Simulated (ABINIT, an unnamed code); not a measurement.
Planning a run of ABINIT 10.8.3 on MoSe2 (P6_3/mmc). The input:

```
acell 3*1.0 Angstrom
rprim 
  3.287999999975 0.000000000006 0.000000000000
  -1.643999999993 2.847491527619 0.000000000000
  0.000000000000 0.000000000000 12.900000000000
ntypat 2
znucl 42 34
natom 6
typat 1 1 2 2 2 2
xred 
  0.333333333333 0.666666666667 0.250000000000
  0.666666666667 0.333333333333 0.750000000000
  0.333333333333 0.666666666667 0.625000000000
  0.666666666667 0.333333333333 0.125000000000
  0.333333333333 0.666666666667 0.875000000000
  0.666666666667 0.333333333333 0.375000000000
pp_dirpath "pseudos"
pseudos "Mo.upf, Se.upf"
ecut 48
ngkpt 3 3 1
nshiftk 1
shiftk 0 0 0
kptopt 1
chksymbreak 0
istwfk *1
occopt 1
irdwfk 1
optdriver 4
nband 170
gwcalctyp 0
ecutsigx 48
symsigma 1
nkptgw 2
kptgw 
  0.0000000000 0.0000000000 0.0000000000
  0.3333333333 0.3333333333 0.0000000000
bdgw 
  61 64
  61 64
ecuteps 4.4
irdscr 1
ppmodel 1
indata_prefix "in"
outdata_prefix "out"
tmpdata_prefix "tmp"
```

The database entry behind the starting cell has ideal inner coordinates that were not refined, so it need not match the best structure at ambient conditions.

```sh
OMP_NUM_THREADS=1 mpirun -n 8 abinit run.abi > log
```

Q: How long will it take on 8 MPI ranks of Arm Neoverse N1, shared host, and how much memory?

It took 21 s; on shared hardware allow 10 s to 41 s. Peak host memory was 2.3 GiB.

[Paths, hosts, dates, memory and timing lines, banners, echoed tables and standing remarks are left out of the program output.]

[Logs are printed without paths, hosts, clocks, repeated set-up lines and the standing remarks that a program may print on its own settings, such as how far it seeks lower states.]

[Runs of the session that timed out or met a known fault of the program may be left out.]

[Hosts, paths, dates, database ids (printed as entryN), source tags and the programs' standing remarks are cut or masked in the printed files.]

[G0W0 gaps are taken among the corrected bands and points alone; a level outside them can change the order at an edge.]

[Where the unnamed code stands beside ABINIT at settings called matched, ABINIT's density can come from a denser mesh and the files from another edition; pairs whose starting gaps differed by over 0.03 eV were left out, so agreement reads better than it is.]
